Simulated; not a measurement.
# YbAl3 (Pm-3m): phonon inputs changed, part 2 of 2

Which inputs matter for the phonons of YbAl3 (Pm-3m), and which break the run?

DFT PBEsol, scalar-relativistic, plane waves, PAW.

So far, highest frequency on the path or at a solved wavevector (cm⁻¹): step 3 (phonons on a q mesh) 288.

### 4. Test: the unrelaxed cell

The change under test: the unrelaxed cell. Away from rest the second derivatives are not those of a minimum. Against the base run the input also has a 2×2×2 q mesh and a cap on SCF iterations.

input.yaml reads:

```yaml
crystal:
  lattice:
    - [4.2921, 0.0, 0.0]
    - [0.0, 4.2921, 0.0]
    - [0.0, 0.0, 4.2921]
  atoms:
    - { symbol: Yb, position: [0.0, 0.0, 0.0] }
    - { symbol: Al, position: [0.0, 0.5, 0.5] }
    - { symbol: Al, position: [0.5, 0.5, 0.0] }
    - { symbol: Al, position: [0.5, 0.0, 0.5] }
kpoints:
  mp_grid: { grid: [12, 12, 12] }
hamiltonian:
  xc: pbesol
scf:
  occupations: { method: methfessel_paxton, width: 0.2 }
  max_iter: 100
output:
  eigenvalues: true
phonons:
  method: dfpt
  qmesh: [2, 2, 2]
  temperatures: { t_max: 1000, t_step: 50 }
  qpath:
    path:
      - [[0.0, 0.0, 0.0], [0.0, 0.5, 0.0], [0.5, 0.5, 0.0], [0.0, 0.0, 0.0], [0.5, 0.5, 0.5], [0.0, 0.5, 0.0]]
      - [[0.5, 0.5, 0.5], [0.5, 0.5, 0.0]]
    npoints: 10
```

Run with:

```bash
> dft run input.yaml --threads 4 --pin off --max-ram 14336MiB --backend cpu --events-out ev --progress --plain --runs-dir out
```

Numbers of over 12 decimals in the logs are rounded to 6 here.

What it wrote:

```text
[...]
Crystal: 4 atoms, lattice volume = 79.070 Å³
Basis set: ecut = 420 eV, 1551 PW (Γ), exchange–correlation on 60×60×60 points (8 copies of the dense FFT grid, shifted against one another)
Bands: 21, of which v1, the nominal top of the filled ones, is band 17 counted from 1 (16 counted from 0)
Symmetry: 48 space group operations
k-points: 84 of 1728
[...]
SCF iter   1: F=—  HF=-15252.200509 eV  |F-HF|=—  |Δ(HF+E_count)|=         —  Δρ=1.33e-1  dr2=1.22e1  ethr=3.10e-3  ⟨swp⟩=6.3  Hψ=9200  notcnv=0
[...]
SCF iter  12: F=-15251.529836 eV  HF=-15251.529836 eV  |F-HF|=3.64e-12  |Δ(HF+E_count)|=  1.82e-12  S|Δr|=    0.00e0  Δρ=3.33e-8  dr2=9.96e-13  ethr=1.00e-12  ⟨swp⟩=5.8  Hψ=8046  notcnv=0
SCF 1 converged in 12 iterations: F = -15251.529836 eV  dr2 = 9.96e-13
[...]
SCF converged after 12 iterations
[...]
Free energy (F): -15251.529836 eV
[...]
Internal energy: -15251.644703 eV  (E = F + TS)
E sigma→0 (E₀):  -15251.558553 eV
Entropy (-TS):   0.114867 eV (28.717 meV/atom)
Fermi energy:    9.284709 eV
[...]
--- Band table (eV; the first three rows and the last of 84) ---
  k-point 0: bands = [... 13 lower, 9.0602, 9.2411, 9.2411, 9.2411, 10.9433, 12.1106, 12.1106, 12.1106]
  k-point 1: bands = [... 13 lower, 9.0589, 9.2321, 9.2321, 9.2580, 11.2447, 11.9356, 11.9356, 12.1454]
  k-point 2: bands = [... 13 lower, 9.0555, 9.2050, 9.2050, 9.3536, 11.6026, 11.6026, 11.9896, 12.2451]
  k-point 83: bands = [... 13 lower, 9.0536, 9.0782, 9.0782, 9.0782, 9.1187, 10.4259, 14.5270, 14.5270]
[...]
ASR residual: 3.938e-5 → 0.000e0 eV/Å²; symmetrization residual: 3.304e-6 eV/Å²
  ASR residual per site (eV/Å²): 2.74e-5 3.94e-5 3.94e-5 3.94e-5
[...]
--- Phonons (arbitrary-q DFPT): 4 irreducible q on the 2×2×2 mesh ---
[...]
interpolated dispersion: 62 rows × 12 modes
[...]
```

It took 3.2 min on 4 threads of Arm Neoverse V2, shared host; peak memory 1.6 GiB; 13 min of CPU time.

The run finished. A setting was moved off its sound value on purpose, so it serves as a test and not as the result.

The fault put into the input: phonons at the unrelaxed input cell.

### 5. Test: shifted k mesh

The change under test: shifted k mesh. A shifted mesh samples other points and can lower the symmetry. Against the base run the input also has a 2×2×2 q mesh.

input.yaml, the sections that differ from step 4:

```yaml
crystal:
  lattice:
    - [4.1754655244, 0.0, 0.0]
    - [0.0, 4.1754655244, 0.0]
    - [0.0, 0.0, 4.1754655244]
  atoms:
    - { symbol: Yb, position: [0.0, 0.0, 0.0] }
    - { symbol: Al, position: [0.0, 0.5, 0.5] }
    - { symbol: Al, position: [0.5, 0.5, 0.0] }
    - { symbol: Al, position: [0.5, 0.0, 0.5] }
kpoints:
  mp_grid: { grid: [12, 12, 12], shift: [0.5, 0.5, 0.5] }
scf:
  occupations: { method: methfessel_paxton, width: 0.2 }
# hamiltonian, output, phonons: as in step 4
```

What it wrote:

```text
[...]
Crystal: 4 atoms, lattice volume = 72.797 Å³
Basis set: ecut = 420 eV, 1365 PW (Γ), exchange–correlation on 60×60×60 points (8 copies of the dense FFT grid, shifted against one another)
Bands: 21, of which v1, the nominal top of the filled ones, is band 17 counted from 1 (16 counted from 0)
Symmetry: 48 space group operations
k-points: 56 of 1728
[...]
SCF iter   1: F=—  HF=-15252.676173 eV  |F-HF|=—  |Δ(HF+E_count)|=         —  Δρ=1.75e-1  dr2=1.91e1  ethr=3.10e-3  ⟨swp⟩=6.5  Hψ=6238  notcnv=0
[...]
SCF iter  12: F=-15251.640196 eV  HF=-15251.640196 eV  |F-HF|=1.82e-12  |Δ(HF+E_count)|=  1.82e-12  S|Δr|=    0.00e0  Δρ=2.62e-8  dr2=5.15e-13  ethr=1.00e-12  ⟨swp⟩=6.1  Hψ=5880  notcnv=0
SCF 1 converged in 12 iterations: F = -15251.640196 eV  dr2 = 5.15e-13
[...]
SCF converged after 12 iterations
[...]
Free energy (F): -15251.640196 eV
[...]
Internal energy: -15251.749840 eV  (E = F + TS)
E sigma→0 (E₀):  -15251.667607 eV
Entropy (-TS):   0.109644 eV (27.411 meV/atom)
Fermi energy:    10.251971 eV
[...]
--- Band table (eV; the first three rows and the last of 56) ---
  k-point 0: bands = [... 13 lower, 10.0067, 10.1867, 10.2559, 10.2559, 12.1697, 12.9103, 12.9103, 13.1811]
  k-point 1: bands = [... 13 lower, 10.0035, 10.1545, 10.2261, 10.3756, 12.4691, 12.6517, 12.8186, 13.3515]
  k-point 2: bands = [... 13 lower, 9.9983, 10.1283, 10.1694, 10.6205, 12.2409, 12.3513, 13.3754, 13.7100]
  k-point 55: bands = [... 13 lower, 10.0022, 10.0310, 10.0310, 10.0320, 10.0787, 11.8448, 15.6877, 15.6877]
[...]
ASR residual: 2.018e-5 → 0.000e0 eV/Å²; symmetrization residual: 4.029e-6 eV/Å²
  ASR residual per site (eV/Å²): 1.54e-5 2.02e-5 2.02e-5 2.02e-5
[...]
--- Phonons (arbitrary-q DFPT): 4 irreducible q on the 2×2×2 mesh ---
[...]
interpolated dispersion: 62 rows × 12 modes
[...]
```

Elapsed: 2.1 min, on 4 threads; peak memory 1.1 GiB; 8 min of CPU time.

This step gave:

```
sum-rule residual before enforcement                    : 2.02e-5 eV/Å²
mean frequency                                          : 199.5 cm⁻¹
logarithmic mean frequency                              : 185.5 cm⁻¹
highest optical mode at the zone centre (no LO-TO term) : 267.7 cm⁻¹
lowest optical zone-centre mode                         : 182.2 cm⁻¹
lowest mode on the q mesh (acoustic modes at Γ apart)   : 86.04 cm⁻¹
zero-point energy per atom                              : 37.09 meV
vibrational entropy at 300 K                            : 28.88 J/(mol atoms K)
```

Frequencies (cm⁻¹) solved at each irreducible wavevector; negative means imaginary. Frequencies by wavevector, by row:

```tsv
q in reciprocal lattice units	star	mode 1	mode 2	mode 3	mode 4	mode 10	mode 11	mode 12
0 0 0	1	0	0	0	182.2	267.7	267.7	267.7
0 0 -0.5	3	106.8	106.8	128	171.3	259.2	259.2	263.8
0 -0.5 -0.5	3	109.5	109.5	131.3	145.1	265.5	265.5	282.5
-0.5 -0.5 -0.5	1	86	86	86	124.2	288.4	288.4	288.4
```

Patterns of degenerate modes are one choice out of their space. The modes at Γ (shares of kinetic energy by element, %):

```tsv
mode	frequency (cm⁻¹)	symmetry	Yb %	Al %
1	0.0	acoustic	68	32
2	0.0	acoustic	68	32
3	0.0	acoustic	68	32
4	182.2	T1u	20	80
5	182.2	T1u	20	80
6	182.2	T1u	20	80
7	239.1	T2u	0	100
8	239.1	T2u	0	100
9	239.1	T2u	0	100
10	267.7	T1u	12	88
11	267.7	T1u	12	88
12	267.7	T1u	12	88
```

With shifted k mesh the modes at Γ move by up to 0.1 cm⁻¹.

### 6. Outcome

| Quantity | Value |
| --- | --- |
| highest optical mode at the zone centre (no LO-TO term), base | 268 cm⁻¹ |
| lowest optical zone-centre mode, base | 182 cm⁻¹ |
| highest optical mode at the zone centre (no LO-TO term), shifted k mesh | 268 cm⁻¹ |
| lowest optical zone-centre mode, shifted k mesh | 182 cm⁻¹ |

**Reading.** Of the tests that ran, the largest move (39.0 cm⁻¹) comes with the unrelaxed cell. With the unrelaxed cell the modes at Γ move by up to 39.0 cm⁻¹, and the result is not to be trusted. With shifted k mesh the modes at Γ move by up to 0.1 cm⁻¹. With no gap, or one that is small against the smearing, the frequencies hang on the k mesh and the smearing, most of all near Kohn anomalies. The phonon runs are without spin polarisation, although the cell has an odd electron count. The 4f shell is treated without a U, so valence and screening may be off. Spin-orbit coupling is left out, which can matter for the heavy elements here. A phonon run warned that its eigensolver left some bands unconverged in a pass. These are harmonic frequencies at zero temperature: anharmonic shifts, linewidths and thermal expansion are left out.

[Logs are printed without paths, hosts, clocks, repeated set-up lines and the standing remarks that a program may print on its own settings, such as how far it seeks lower states.]

[Hosts, paths, dates, database ids (printed as entryN), source tags and the programs' standing remarks are cut or masked in the printed files.]
